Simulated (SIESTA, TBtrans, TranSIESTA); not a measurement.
# Transport through point contact of two Ag(111) tips, apexes (Ag and Ag) 3.28 Å apart as built, 3 x 3 cell (relaxed at zero bias, lead layers held), part 3 of 4

The experiment to be met: in break junctions of the monovalent metals, Ag among them, the last plateau before tunnelling lies close to 1 G0 and is taken as a one-atom contact (Quantum properties of atomic-sized conductors (review, 2002), arXiv cond-mat/0208239). A study of how the conductance of point contact of two Ag(111) tips, apexes (Ag and Ag) 3.28 Å apart as built, 3 x 3 cell (relaxed at zero bias, lead layers held) changes with the level of theory. The current runs along the third cell vector; the first and last atoms are layers of the leads.

SIESTA 5.4.2, TBtrans 5.4.2 and TranSIESTA 5.4.2; PBE, numerical atomic orbitals (SZP), PseudoDojo norm-conserving files converted to PSML; other levels are named step by step (the session's first sound run).

So far, transmission at the Fermi level: step 5 (T(E) at 0 V, case PBE, SZP, periodic) 0.554; step 7 (case basis SZ) 0.354. Also open channels of the lead: step 5 7.69.

### Step 8. Self-consistent junction, 0 V, case basis DZP

This step: PBE, numerical atomic orbitals (DZP), PseudoDojo norm-conserving files converted to PSML; periodic run of the junction (SIESTA 5.4.2).

Changed here: basis DZP. A smaller basis is cheaper as a rule and a larger one more complete; the conductance shows what that is worth. The electrode was run again at this level first.

File DEV.fdf:

```
SystemLabel DEV
NumberOfAtoms 71
NumberOfSpecies 1
%block ChemicalSpeciesLabel
  1 47 Ag
%endblock ChemicalSpeciesLabel
LatticeConstant 1.0 Ang
%block LatticeVectors
  8.803479 0.000000 0.000000
  4.401740 7.624037 0.000000
  0.000000 0.000000 27.000436
%endblock LatticeVectors
AtomicCoordinatesFormat Ang
%block AtomicCoordinatesAndAtomicSpecies
  0.000000 0.000000 1.198002 1
  1.467247 2.541346 1.198002 1
  2.934493 5.082691 1.198002 1
  2.934493 0.000000 1.198002 1
  4.401740 2.541346 1.198002 1
  5.868986 5.082691 1.198002 1
  5.868986 0.000000 1.198002 1
  7.336233 2.541346 1.198002 1
  8.803479 5.082691 1.198002 1
  1.467247 0.847115 3.594005 1
  2.934493 3.388461 3.594005 1
  4.401740 5.929806 3.594005 1
  4.401740 0.847115 3.594005 1
  5.868986 3.388461 3.594005 1
  7.336233 5.929806 3.594005 1
  7.336233 0.847115 3.594005 1
  8.803479 3.388461 3.594005 1
  10.270726 5.929806 3.594005 1
  2.934493 1.694230 5.990009 1
  4.401740 4.235576 5.990009 1
  5.868986 6.776922 5.990009 1
  5.868986 1.694230 5.990009 1
  7.336233 4.235576 5.990009 1
  8.803479 6.776922 5.990009 1
  8.803479 1.694230 5.990009 1
  10.270726 4.235576 5.990009 1
  11.737973 6.776922 5.990009 1
  4.462582 2.576470 8.179332 1
  7.288700 2.574923 8.178274 1
  5.874298 5.024735 8.178274 1
  5.876087 3.392560 10.374734 1
  5.869605 3.388819 14.211002 1
  4.462414 2.576376 16.420628 1
  7.277431 2.573133 16.420408 1
  5.867115 5.015874 16.420408 1
  2.934493 1.694230 18.614423 1
  4.401740 4.235576 18.614423 1
  5.868986 6.776922 18.614423 1
  5.868986 1.694230 18.614423 1
  7.336233 4.235576 18.614423 1
  8.803479 6.776922 18.614423 1
  8.803479 1.694230 18.614423 1
  10.270726 4.235576 18.614423 1
  11.737973 6.776922 18.614423 1
  0.000000 0.000000 21.010427 1
  1.467247 2.541346 21.010427 1
  2.934493 5.082691 21.010427 1
  2.934493 0.000000 21.010427 1
  4.401740 2.541346 21.010427 1
  5.868986 5.082691 21.010427 1
  5.868986 0.000000 21.010427 1
  7.336233 2.541346 21.010427 1
  8.803479 5.082691 21.010427 1
  1.467247 0.847115 23.406430 1
  2.934493 3.388461 23.406430 1
  4.401740 5.929806 23.406430 1
  4.401740 0.847115 23.406430 1
  5.868986 3.388461 23.406430 1
  7.336233 5.929806 23.406430 1
  7.336233 0.847115 23.406430 1
  8.803479 3.388461 23.406430 1
  10.270726 5.929806 23.406430 1
  2.934493 1.694230 25.802434 1
  4.401740 4.235576 25.802434 1
  5.868986 6.776922 25.802434 1
  5.868986 1.694230 25.802434 1
  7.336233 4.235576 25.802434 1
  8.803479 6.776922 25.802434 1
  8.803479 1.694230 25.802434 1
  10.270726 4.235576 25.802434 1
  11.737973 6.776922 25.802434 1
%endblock AtomicCoordinatesAndAtomicSpecies
XC.Functional GGA
XC.Authors PBE
PAO.BasisSize DZP
PAO.EnergyShift 0.01 Ry
PAO.SplitNorm 0.15
Mesh.Cutoff 300 Ry
ElectronicTemperature 300 K
Spin non-polarized
MaxSCFIterations 200
SCF.MustConverge true
SCF.DM.Tolerance 0.0001
SCF.H.Tolerance 0.001 eV
SCF.Mixer.Method Pulay
SCF.Mixer.Weight 0.05
SCF.Mixer.History 10
WriteMullikenPop 1
%block kgrid.MonkhorstPack
  4 0 0 0.0
  0 4 0 0.0
  0 0 2 0.0
%endblock kgrid.MonkhorstPack
%block TS.Elecs
  Left
  Right
%endblock TS.Elecs
%block TS.Elec.Left
  HS ELEC.TSHS
  chemical-potential Left
  semi-inf-direction -A3
  electrode-position 1
  bulk false
  Eta 0.0001 eV
  Out-of-core true
  tbt.Out-of-core false
%endblock TS.Elec.Left
%block TS.Elec.Right
  HS ELEC.TSHS
  chemical-potential Right
  semi-inf-direction +A3
  electrode-position end -1
  bulk false
  Eta 0.0001 eV
  Out-of-core true
  tbt.Out-of-core false
%endblock TS.Elec.Right
%block TS.ChemPots
  Left
  Right
%endblock TS.ChemPots
%block TS.ChemPot.Left
  mu V/2
  contour.eq
    begin
      C-Left
      T-Left
    end
%endblock TS.ChemPot.Left
%block TS.Contour.C-Left
  part circle
  from -110.0 eV + V/2 to -10 kT + V/2
  points 40
  method g-legendre
%endblock TS.Contour.C-Left
%block TS.Contour.T-Left
  part tail
  from prev to inf
  points 10
  method g-fermi
%endblock TS.Contour.T-Left
%block TS.ChemPot.Right
  mu -V/2
  contour.eq
    begin
      C-Right
      T-Right
    end
%endblock TS.ChemPot.Right
%block TS.Contour.C-Right
  part circle
  from -110.0 eV - V/2 to -10 kT - V/2
  points 40
  method g-legendre
%endblock TS.Contour.C-Right
%block TS.Contour.T-Right
  part tail
  from prev to inf
  points 10
  method g-fermi
%endblock TS.Contour.T-Right
TS.Elecs.Neglect.Principal true
TS.Contours.Eq.Pole 2.5 eV
%block TS.Contours.nEq
  neq
%endblock TS.Contours.nEq
%block TS.Contour.nEq.neq
  part line
  from -|V|/2 - 5 kT to |V|/2 + 5 kT
  delta 0.02 eV
  method mid-rule
%endblock TS.Contour.nEq.neq
SaveElectrostaticPotential true
DM.UseSaveDM true
SolutionMethod diagon
TS.HS.Save true
```

Started as:

```
> OMP_NUM_THREADS=1 mpirun -n 8 siesta DEV.fdf > dzp.scf0.out
```

What it wrote:

```text
[...]
initatomlists: Number of atoms, orbitals, and projectors:     71  1349  1278
siesta: k-grid: Number of k-points = 23
Attempting to read DM from file... Failed...
InitMesh: MESH = 80 x 80 x 288 = 1843200
[...]
iscf     Eharris(eV)        E_KS(eV)     FreeEng(eV)     dDmax    Ef(eV) dHmax(eV)
[...]
scf:   21  -299401.049549  -299401.049546  -299401.096122  0.000086 -2.571320  0.001229
   scf:   22  -299401.049548  -299401.049547  -299401.096122  0.000014 -2.571296  0.001104
   scf:   23  -299401.049552  -299401.049549  -299401.096123  0.000121 -2.571124  0.000440
   scf:   24  -299401.049550  -299401.049550  -299401.096123  0.000014 -2.571138  0.000351
[...]
SCF Convergence by DM+H criterion
max |DM_out - DM_in|         :     0.0000141339
max |H_out - H_in|      (eV) :     0.0003514145
SCF cycle converged after 24 iterations
siesta:         Total = -299401.049550
siesta:         Fermi =      -2.571138
dhscf: Vacuum level (max, mean) =    1.320878    1.086288 eV
Job completed
```

Wall time 31 min (8 MPI ranks of Arm Neoverse N1, shared host); peak memory 2.2 GiB.

The largest force on an atom between the electrode layers is 0.49 eV/Å; atoms there that the relaxation held count too.

### Step 9. Transmission at zero bias, case basis DZP

This step: PBE, numerical atomic orbitals (DZP), PseudoDojo norm-conserving files converted to PSML; Hamiltonian of the periodic cell between leads' self-energies (TBtrans 5.4.2).

File TBT.fdf:

```
TS.Voltage 0 eV
TBT.HS DEV.TSHS
%block TBT.k
  4 0 0 0.0
  0 4 0 0.0
  0 0 1 0.0
%endblock TBT.k
%block TBT.Contour.line
  from -1.02 eV to 1.02 eV
  delta 0.04 eV
  method mid-rule
%endblock TBT.Contour.line
TBT.T.Bulk true
TBT.DOS.Gf true
TBT.T.Eig 5
TBT.Elecs.Eta 0.0001 eV
%include DEV.fdf
```

Started as:

```
> OMP_NUM_THREADS=1 mpirun -n 8 tbtrans TBT.fdf > dzp.tbt0.out
```

What it wrote:

```text
[set-up: chosen lines alone; mixer, timer, moment and ruler lines and repeats of a warning are left out throughout]
                           *  WELCOME TO TBtrans  *
reinit: Reading from file TBT.fdf
reinit: System Label: DEV
tbt: Number of transport k-points = 10
tbt: Electronic temperature (reference)             =  300.0000 K
tbt: No applied bias
tbt:           >> Electrodes <<
tbt: >> Left
tbt:   Chemical shift                               =    0.000000 eV
tbt:   Electronic temperature                       =  300.000000 K
[...]
tbt:   Electronic temperature                       =  300.000000 K
tbt:   Electrode self-energy imaginary Eta          =  0.1000E-03 eV
ts:              >> TBtrans contour <<
 Left principal cell is perfect!
 Right principal cell is perfect!
Region (17): [A]-device
  [ 28 -- 44 ]
  [ 1 -- 27 ]
  [ 28 -- 31 ]
  [ 45 -- 71 ]
  [ 32 -- 44 ]
Region (3): [TRI] device region
tbt: [memory] sum of electrode and sparse: 56.561 MB
tbt: Estimated file size of DEV.TBT.nc: 2.653 MB
[...]
Currents (ensure entire Fermi function window):
Left -> Right, V [V] / I [A]:  0.00000     V /  0.00000     A
Left -> Right, V [V] / P [W]:  0.00000     V /  0.00000     W
```

Wall time 25 min (8 MPI ranks); peak memory 1.3 GiB.

One spin. Table of transmission by energy, zero at the Fermi level:

```
energy (eV)  transmission
     -1.000         0.174
     -0.960         0.185
     -0.880         0.207
     -0.840         0.220
     -0.800         0.233
     -0.720         0.260
     -0.680         0.275
     -0.640         0.291
     -0.560         0.325
     -0.520         0.346
     -0.440         0.394
     -0.400         0.419
     -0.360         0.447
     -0.280         0.496
     -0.240         0.467
     -0.200         0.486
     -0.120         0.521
     -0.080         0.536
     -0.040         0.555
      0.000         0.574
      0.040         0.592
      0.080         0.610
      0.120         0.628
      0.200         0.665
      0.240         0.686
      0.280         0.508
      0.360         0.442
      0.400         0.444
      0.440         0.451
      0.520         0.467
      0.560         0.475
      0.640         0.494
      0.680         0.503
      0.720         0.512
      0.800         0.531
      0.840         0.539
      0.880         0.548
      0.960         0.563
      1.000         0.568
```

The conductance is 0.574 G0, 3.3 % over that of the case PBE, SZP, periodic. At the Fermi level one eigenchannel carries it, with T = 0.57 (means over the transverse mesh).

### Step 10. The junction at zero bias, case functional LDA

This step: LDA, numerical atomic orbitals (SZP), PseudoDojo norm-conserving files converted to PSML; periodic run of the junction (SIESTA 5.4.2).

Changed here: functional LDA. The functional moves the levels of the channel against the Fermi level. The electrode was run again at this level first.

DEV.fdf: that of step 8 with these lines changed.

```diff
@@ -86,5 +86,5 @@
 %endblock AtomicCoordinatesAndAtomicSpecies
-XC.Functional GGA
-XC.Authors PBE
-PAO.BasisSize DZP
+XC.Functional LDA
+XC.Authors PW92
+PAO.BasisSize SZP
 PAO.EnergyShift 0.01 Ry
```

Started as:

```
> OMP_NUM_THREADS=1 mpirun -n 8 siesta DEV.fdf > lda.scf0.out
```

What it wrote:

```text
[...]
initatomlists: Number of atoms, orbitals, and projectors:     71   923  1278
siesta: k-grid: Number of k-points = 23
Attempting to read DM from file... Failed...
InitMesh: MESH = 80 x 80 x 288 = 1843200
[...]
iscf     Eharris(eV)        E_KS(eV)     FreeEng(eV)     dDmax    Ef(eV) dHmax(eV)
[...]
scf:   20  -299310.028369  -299310.028364  -299310.078297  0.000036 -2.937235  0.002910
   scf:   21  -299310.028396  -299310.028381  -299310.078301  0.000032 -2.937545  0.001639
   scf:   22  -299310.028383  -299310.028382  -299310.078301  0.000003 -2.937586  0.001289
   scf:   23  -299310.028390  -299310.028386  -299310.078302  0.000017 -2.937800  0.000828
[...]
SCF Convergence by DM+H criterion
max |DM_out - DM_in|         :     0.0000165577
max |H_out - H_in|      (eV) :     0.0008280376
SCF cycle converged after 23 iterations
siesta:         Total = -299310.028386
siesta:         Fermi =      -2.937800
dhscf: Vacuum level (max, mean) =    1.143683    0.862840 eV
Job completed
```

The job ended after 11 min (8 MPI ranks; peak memory 1.9 GiB).

The largest force on an atom between the electrode layers is 0.88 eV/Å; atoms there that the relaxation held count too.

### Step 11. Transmission at zero bias, case functional LDA

This step: LDA, numerical atomic orbitals (SZP), PseudoDojo norm-conserving files converted to PSML; Hamiltonian of the periodic cell between leads' self-energies (TBtrans 5.4.2).

TBT.fdf is that of step 9.

Started as:

```
> OMP_NUM_THREADS=1 mpirun -n 8 tbtrans TBT.fdf > lda.tbt0.out
```

What it wrote:

```text
[set-up: chosen lines alone; mixer, timer, moment and ruler lines and repeats of a warning are left out throughout]
                           *  WELCOME TO TBtrans  *
reinit: Reading from file TBT.fdf
reinit: System Label: DEV
tbt: Number of transport k-points = 10
tbt: Electronic temperature (reference)             =  300.0000 K
tbt: No applied bias
tbt:           >> Electrodes <<
tbt: >> Left
tbt:   Chemical shift                               =    0.000000 eV
tbt:   Electronic temperature                       =  300.000000 K
[...]
tbt:   Electronic temperature                       =  300.000000 K
tbt:   Electrode self-energy imaginary Eta          =  0.1000E-03 eV
ts:              >> TBtrans contour <<
 Left principal cell is perfect!
 Right principal cell is perfect!
Region (17): [A]-device
  [ 28 -- 44 ]
  [ 1 -- 27 ]
  [ 28 -- 31 ]
  [ 45 -- 71 ]
  [ 32 -- 44 ]
Region (2): [TRI] device region
tbt: [memory] sum of electrode and sparse: 29.207 MB
tbt: Estimated file size of DEV.TBT.nc: 1.822 MB
[...]
Currents (ensure entire Fermi function window):
Left -> Right, V [V] / I [A]:  0.00000     V /  0.00000     A
Left -> Right, V [V] / P [W]:  0.00000     V /  0.00000     W
```

Elapsed: 8.3 min, on 8 MPI ranks; peak memory 0.8 GiB.

One spin. Transmission against energy, zero at the Fermi level:

```
energy (eV)  transmission
     -1.000         0.161
     -0.920         0.181
     -0.880         0.192
     -0.800         0.216
     -0.720         0.242
     -0.640         0.270
     -0.600         0.286
     -0.520         0.323
     -0.440         0.368
     -0.360         0.414
     -0.320         0.442
     -0.240         0.491
     -0.160         0.485
     -0.120         0.538
     -0.040         0.527
      0.000         0.544
      0.040         0.562
      0.120         0.596
      0.160         0.613
      0.240         0.646
      0.280         0.663
      0.320         0.501
      0.360         0.446
      0.440         0.446
      0.520         0.462
      0.600         0.482
      0.640         0.492
      0.720         0.513
      0.800         0.535
      0.880         0.556
      0.920         0.567
      1.000         0.586
```

The conductance is 0.545 G0, 1.8 % under that of the case PBE, SZP, periodic. At the Fermi level one eigenchannel carries it, with T = 0.54 (means over the transverse mesh).

### Step 12. T(E) at 0 V, case transverse k mesh 1×1

This step: PBE, numerical atomic orbitals (SZP), PseudoDojo norm-conserving files converted to PSML; Hamiltonian of the periodic cell between leads' self-energies (TBtrans 5.4.2).

Changed here: transverse k mesh 1×1. Tunnelling and scattering vary across the zone, so the transverse mesh is tested.

TBT.fdf: that of step 11 with these lines changed.

```diff
@@ -3,4 +3,4 @@
 %block TBT.k
-  4 0 0 0.0
-  0 4 0 0.0
+  1 0 0 0.0
+  0 1 0 0.0
   0 0 1 0.0
```

Started as:

```
> OMP_NUM_THREADS=1 mpirun -n 8 tbtrans TBT.fdf > gamma.tbt0.out
```

What it wrote:

```text
[set-up: chosen lines alone; mixer, timer, moment and ruler lines and repeats of a warning are left out throughout]
                           *  WELCOME TO TBtrans  *
reinit: Reading from file TBT.fdf
reinit: System Label: DEV
tbt: Number of transport k-points = 1
tbt: Electronic temperature (reference)             =  300.0000 K
tbt: No applied bias
tbt:           >> Electrodes <<
tbt: >> Left
tbt:   Chemical shift                               =    0.000000 eV
tbt:   Electronic temperature                       =  300.000000 K
[...]
tbt:   Electronic temperature                       =  300.000000 K
tbt:   Electrode self-energy imaginary Eta          =  0.1000E-03 eV
ts:              >> TBtrans contour <<
 Left principal cell is perfect!
 Right principal cell is perfect!
Region (17): [A]-device
  [ 28 -- 44 ]
  [ 1 -- 27 ]
  [ 28 -- 31 ]
  [ 45 -- 71 ]
  [ 32 -- 44 ]
Region (2): [TRI] device region
tbt: [memory] sum of electrode and sparse: 30.667 MB
tbt: Estimated file size of DEV.TBT.nc: 195.734 kB
[...]
Currents (ensure entire Fermi function window):
Left -> Right, V [V] / I [A]:  0.00000     V /  0.00000     A
Left -> Right, V [V] / P [W]:  0.00000     V /  0.00000     W
```

Wall time 51 s (8 MPI ranks); peak memory 0.81 GiB.

One spin. Transmission against energy, zero at the Fermi level:

```
energy (eV)  transmission
     -1.000         0.200
     -0.920         0.235
     -0.800         0.300
     -0.720         0.353
     -0.600         0.451
     -0.520         0.534
     -0.440         0.636
     -0.320         0.839
     -0.240         0.991
     -0.160         0.204
     -0.120         0.912
     -0.040        0.0464
      0.000        0.0348
      0.040        0.0330
      0.160        0.0398
      0.240        0.0477
      0.320        0.0576
      0.440        0.0764
      0.520        0.0926
      0.600         0.113
      0.720         0.153
      0.800         0.189
      0.920         0.262
      1.000         0.329
```

The conductance is 0.0552 G0, 0.099 times that of the case PBE, SZP, periodic. That is a thermal mean; T at the Fermi level itself gives 0.0348 G0, and T(E) is not smooth near it. The largest eigenchannels at the Fermi level pass 0.034, 4.7e-4 and 4.6e-4.

(Continued in part 4 of 4.)

[Logs are printed without paths, hosts, clocks, repeated set-up lines and the standing remarks that a program may print on its own settings, such as how far it seeks lower states.]

[Hosts, paths, dates, database ids (printed as entryN), source tags and the programs' standing remarks are cut or masked in the printed files.]

[The hand estimate by Mott's formula is printed only where it lies within 25 % of the full integral.]
